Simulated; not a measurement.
# The valence band of ZnS as photoemission sees it, part 3 of 3

Aim: the valence spectrum of ZnS from He I to hard X-rays, and which orbitals make each feature.

DFT, PBE, plane-wave PAW, default files, scalar-relativistic (the session's first sound run).

So far. Step 3 (With r²SCAN): At this level the gap is 2.72 eV on the path. Step 4 (With LDA): At this level the gap is 1.91 eV on the path.

The database entry behind the starting cell has ideal inner coordinates that were not refined, so it need not match the best structure at ambient conditions.

### Step 5. Norm-conserving files

This step: DFT, PBE, plane waves, norm-conserving files, scalar-relativistic.

Norm-conserving files need a higher cutoff and test the potentials from another side.

File input.yaml:

```yaml
crystal:
  lattice:
    - [3.812, 0.0, 0.0]
    - [-1.906, 3.3012888392, 0.0]
    - [0.0, 0.0, 18.68999]
  atoms:
    - { symbol: Zn, position: [0.3333333333, 0.6666666667, 0.83333] }
    - { symbol: Zn, position: [0.6666666667, 0.3333333333, 0.33333] }
    - { symbol: Zn, position: [0.6666666667, 0.3333333333, 0.66667] }
    - { symbol: Zn, position: [0.3333333333, 0.6666666667, 0.16667] }
    - { symbol: Zn, position: [0.0, 0.0, 0.5] }
    - { symbol: Zn, position: [0.0, 0.0, 0.0] }
    - { symbol: S, position: [0.3333333333, 0.6666666667, 0.95833] }
    - { symbol: S, position: [0.6666666667, 0.3333333333, 0.45833] }
    - { symbol: S, position: [0.6666666667, 0.3333333333, 0.79167] }
    - { symbol: S, position: [0.3333333333, 0.6666666667, 0.29167] }
    - { symbol: S, position: [0.0, 0.0, 0.625] }
    - { symbol: S, position: [0.0, 0.0, 0.125] }
kpoints:
  mp_grid: { grid: [6, 6, 2] }
  band_path:
    path:
      - [[0.0, 0.0, 0.0], [0.5, 0.0, 0.0], [0.333333, 0.333333, 0.0], [0.0, 0.0, 0.0], [0.0, 0.0, 0.5], [0.5, 0.0, 0.5], [0.333333, 0.333333, 0.5], [0.0, 0.0, 0.5]]
      - [[0.5, 0.0, 0.5], [0.5, 0.0, 0.0]]
      - [[0.333333, 0.333333, 0.5], [0.333333, 0.333333, 0.0]]
    npoints: 10
scf:
  occupations: { method: fermi_dirac, width: 0.02 }
  n_extra_bands: 28
hamiltonian:
  xc: pbe
  pseudopotentials: { kind: nc }
output:
  forces: true
  stress: true
  dos:
    projected: true
    de: 0.05
    e_range: [-30, 12]
    nscf_kmesh: { grid: [12, 12, 2] }
  fatbands: true
```

On the command line:

```console
$ dft run input.yaml --threads 4 --pin off --max-ram 8192MiB --backend cpu --events-out ev --progress --plain --runs-dir out
```

Numbers of over 12 decimals in the logs are rounded to 6 here.

The log of the run:

```text
[...]
Crystal: 12 atoms, lattice volume = 235.204 Å³
Basis set: ecut = 1142.878222 eV, 20683 PW (Γ), exchange–correlation on 90×90×432 points (8 copies of the dense FFT grid, shifted against one another)
Bands: 106, of which v1, the nominal top of the filled ones, is band 78 counted from 1 (77 counted from 0)
Symmetry: 12 space group operations
[...]
k-points: 14 of 72
[...]
SCF iter   1: F=—  HF=-35932.190449 eV  |F-HF|=—  |Δ(HF+E_count)|=         —  Δρ=4.93e-2  dr2=2.87e0  ethr=3.10e-3  ⟨swp⟩=7.9  Hψ=6994  notcnv=0  defer=142
[...]
SCF iter   8: F=-35931.488709 eV  HF=-35931.488709 eV  |F-HF|=5.40e-8  |Δ(HF+E_count)|=   1.74e-6  Δρ=4.37e-6  dr2=3.83e-8  ethr=6.41e-11  ⟨swp⟩=14.9  Hψ=9661  notcnv=0
SCF 1 converged in 8 iterations: F = -35931.488709 eV  dr2 = 3.83e-8
[...]
SCF converged after 8 iterations
Free energy (F): -35931.488709 eV
[...]
Internal energy: -35931.488709 eV  (E = F + TS)
E sigma→0 (E₀):  -35931.488709 eV
Fermi energy:    8.494785 eV
[...]
--- Forces (eV/Å), atoms counted from 1 ---
  atom   1  Zn     0.00000000    -0.00000000     0.00337802
  atom   2  Zn     0.00000000     0.00000000     0.00337802
  atom   3  Zn    -0.00000000    -0.00000000     0.01379026
  atom   4  Zn     0.00000000     0.00000000     0.01379026
  atom   5  Zn    -0.00000000     0.00000000    -0.00230008
  atom   6  Zn     0.00000000    -0.00000000    -0.00230008
  atom   7  S      0.00000000     0.00000000    -0.03045653
  atom   8  S      0.00000000    -0.00000000    -0.03045653
  atom   9  S     -0.00000000     0.00000000    -0.00757404
  atom  10  S      0.00000000    -0.00000000    -0.00757404
  atom  11  S      0.00000000     0.00000000     0.02314028
  atom  12  S      0.00000000    -0.00000000     0.02314028
  max |Σ_I F_I| component: 4.42e-5 eV/Å
--- Stress (GPa, compression-positive) ---
        2.109715       0.000000      -0.000000
        0.000000       2.109715       0.000000
        0.000000      -0.000000       2.132668
  P = ⅓ Tr σ = 2.1174 GPa (21.174 kbar)
--- Band table (eV; the first three rows and the last of 14) ---
  k-point 0: bands = [... 74 lower, 7.1630, 7.3796, 7.4032, 7.4032, 9.5685, 10.6176, 10.6662, 10.7431, ... 24 higher]
  k-point 1: bands = [... 74 lower, 7.3351, 7.3351, 7.3351, 7.3351, 10.0458, 10.0458, 10.6790, 10.6790, ... 24 higher]
  k-point 2: bands = [... 74 lower, 6.8797, 6.8871, 7.1517, 7.1809, 10.6840, 11.3774, 11.5382, 11.6260, ... 24 higher]
  k-point 13: bands = [... 74 lower, 5.7013, 5.7013, 5.8485, 5.8485, 12.0755, 12.0755, 12.1618, 12.1618, ... 24 higher]
```

The job ended after 8.3 min (4 threads of Arm Neoverse V2, shared host; peak memory 5.6 GiB).

Numbers from this step:

```
free energy                                    : -35931.4887 eV
Fermi energy                                   : 8.495 eV
pressure                                       : 2.117 GPa
gap on the k-mesh                              : 2.165 eV
share of occupied states in no projected shell : 0.0114 of the occupied states in the window
gap on the path                                : 2.165 eV
least direct gap on the path                   : 2.165 eV
```

The electronic bands at the labelled points (eV, zero at the valence-band maximum; v1 is the highest filled band, c1 the lowest empty one):

| point | v4 | v3 | v2 | v1 | c1 | c2 | c3 | c4 |
| --- | --- | --- | --- | --- | --- | --- | --- | --- |
| Γ | -0.24 | -0.02 | 0.00 | 0.00 | 2.17 | 3.21 | 3.26 | 3.34 |
| halfway | -0.78 | -0.78 | -0.51 | -0.45 | 3.60 | 3.95 | 4.33 | 4.34 |
| M | -1.27 | -1.26 | -1.09 | -0.88 | 3.44 | 3.57 | 3.61 | 3.88 |
| halfway | -1.60 | -1.44 | -1.31 | -1.25 | 4.01 | 4.33 | 4.37 | 4.49 |
| K | -1.90 | -1.54 | -1.49 | -1.49 | 4.43 | 4.43 | 4.43 | 5.34 |
| halfway | -1.16 | -1.12 | -0.89 | -0.54 | 4.30 | 4.33 | 4.41 | 5.06 |
| Γ | -0.24 | -0.02 | 0.00 | 0.00 | 2.17 | 3.21 | 3.26 | 3.34 |
| halfway | -0.15 | -0.15 | -0.02 | -0.02 | 2.31 | 3.00 | 3.25 | 3.32 |
| A | -0.07 | -0.07 | -0.07 | -0.07 | 2.64 | 2.64 | 3.28 | 3.28 |
| halfway | -0.69 | -0.69 | -0.54 | -0.54 | 3.80 | 3.80 | 4.23 | 4.23 |
| L | -1.22 | -1.22 | -0.99 | -0.99 | 3.37 | 3.37 | 3.85 | 3.85 |
| halfway | -1.67 | -1.67 | -1.21 | -1.21 | 4.03 | 4.03 | 4.67 | 4.67 |
| H | -1.70 | -1.70 | -1.55 | -1.55 | 4.67 | 4.67 | 4.76 | 4.76 |
| halfway | -1.18 | -1.18 | -0.64 | -0.64 | 4.28 | 4.28 | 4.71 | 4.71 |
| A | -0.07 | -0.07 | -0.07 | -0.07 | 2.64 | 2.64 | 3.28 | 3.28 |
| jump to L | -1.22 | -1.22 | -0.99 | -0.99 | 3.37 | 3.37 | 3.85 | 3.85 |
| halfway | -1.38 | -1.12 | -1.11 | -0.91 | 3.36 | 3.49 | 3.78 | 3.84 |
| M | -1.27 | -1.26 | -1.09 | -0.88 | 3.44 | 3.57 | 3.61 | 3.88 |
| jump to H | -1.70 | -1.70 | -1.55 | -1.55 | 4.67 | 4.67 | 4.76 | 4.76 |
| halfway | -1.83 | -1.59 | -1.52 | -1.52 | 4.51 | 4.51 | 4.51 | 5.10 |
| K | -1.90 | -1.54 | -1.49 | -1.49 | 4.43 | 4.43 | 4.43 | 5.34 |

Of the projections kept (Zn s, Zn d, S s, S p, not projected), the largest for each band there; the rest of the weight can lie on other orbitals:

| point | v4 | v3 | v2 | v1 | c1 | c2 | c3 | c4 |
| --- | --- | --- | --- | --- | --- | --- | --- | --- |
| Γ | S p 0.89 | S p 0.89 | S p 0.89 | S p 0.89 | Zn s 0.63 | Zn s 0.53 | Zn s 0.53 | Zn s 0.49 |
| M | S p 0.89 | S p 0.89 | S p 0.87 | S p 0.89 | Zn s 0.40 | not projected 0.62 | not projected 0.70 | not projected 0.55 |
| K | S p 0.87 | S p 0.89 | S p 0.89 | S p 0.89 | not projected 0.68 | not projected 0.68 | not projected 0.66 | not projected 0.44 |
| Γ | S p 0.89 | S p 0.89 | S p 0.89 | S p 0.89 | Zn s 0.63 | Zn s 0.53 | Zn s 0.53 | Zn s 0.49 |
| A | S p 0.89 | S p 0.89 | S p 0.89 | S p 0.89 | Zn s 0.57 | Zn s 0.57 | Zn s 0.51 | Zn s 0.51 |
| L | S p 0.87 | S p 0.87 | S p 0.89 | S p 0.89 | not projected 0.56 | not projected 0.56 | not projected 0.49 | not projected 0.49 |

The two runs compared:

| quantity | this run | base run | difference |
| --- | --- | --- | --- |
| gap on the path (eV) | 2.1653 | 2.1617 | 0.00360 |
| least direct gap on the path (eV) | 2.1653 | 2.1617 | 0.00360 |
| gap on the k-mesh (eV) | 2.1653 | 2.1617 | 0.00363 |

The gap on the path, least direct gap on the path and gap on the k-mesh move by 0.00 eV at most against the base run, so this change doesn't matter for them.

The path shows a direct gap of 2.17 eV (valence top at Γ, conduction bottom at Γ).

### Step 6. Results

```yaml
least_gap_on_the_mesh_and_the_path: 2.16 eV
strongest_listed_peak_within_13_ev_of_the_zero_at_1486p7_ev: 5.9 eV binding, mostly Zn 3d
strongest_listed_peak_within_13_ev_of_the_zero_at_21p2_ev: 6.2 eV binding, mostly Zn 3d
zn_3d_centre_of_the_filled_part: -5.84 eV (10.0 states an atom)
pbe_84_s_on_4_threads: gap 2.16 eV, highest Al Kα peak within 13 eV at 5.9 eV (Zn 3d)
r2scan_2p2_min_on_4_threads: gap 2.72 eV, highest Al Kα peak within 13 eV at 6.0 eV (Zn 3d)
lda_83_s_on_4_threads: gap 1.91 eV, highest Al Kα peak within 13 eV at 6.2 eV (Zn 3d)
norm_conserving_files_8p3_min_on_4_threads: gap 2.17 eV, highest Al Kα peak within 13 eV at 5.9 eV (Zn 3d)
```

What this shows: ZnS is an insulator or semiconductor at the base level (gap 2.16 eV), and its valence spectrum changes with photon energy as the shells' cross sections do. At 21.2 eV the valence spectrum has its highest listed peaks within 10.6 eV at 1.2 eV (S 3p), 2.1 eV (S 3p), 5.9 eV (Zn 3d) and 6.2 eV (Zn 3d). At 1486.7 eV the valence spectrum has its highest listed peaks within 13 eV at 5.9 eV (Zn 3d) and 6.2 eV (Zn 3d). The shell named is the one with most of the intensity, cross sections included, not always the one with most states there. In the main run, from 1486.7 eV towards hard X-rays the S 3s share grows by 37 points, as its cross section falls more slowly with photon energy than those of the shells it gains on. With r²SCAN, the gap on the path moves from 2.16 to 2.72 eV. With LDA, the gap on the path moves from 2.16 to 1.91 eV. With potentials nc, the gap on the path stays within 0.02 eV. At 21.2 eV the area is led by S 3p (59 %), at 8047.8 eV by S 3s (50 %), a shell that the model's window at 21.2 eV leaves out. These are Kohn–Sham levels; self-energy shifts and satellites are missing. Semilocal functionals underbind filled localised shells, so the Zn 3d peak should lie deeper in a measurement, and spin–orbit coupling splits d and f lines of heavy atoms. Each run has its own recipe for the spectra (widths, photon energies, in some runs the light), so peak heights and places can differ between runs for that reason too. Semilocal Kohn–Sham gaps are too small as a rule.

[Logs are printed without paths, hosts, clocks, repeated set-up lines and the standing remarks that a program may print on its own settings, such as how far it seeks lower states.]

[Hosts, paths, dates, database ids (printed as entryN), source tags and the programs' standing remarks are cut or masked in the printed files.]

[Maps of the electrostatic potential energy from the program leave out the sawtooth potential of an applied field or a dipole correction, so their vacuum need not be flat; work functions include it.]

[Peak lists hold at most the 14 tallest peaks of each spectrum; further lines can be left out.]
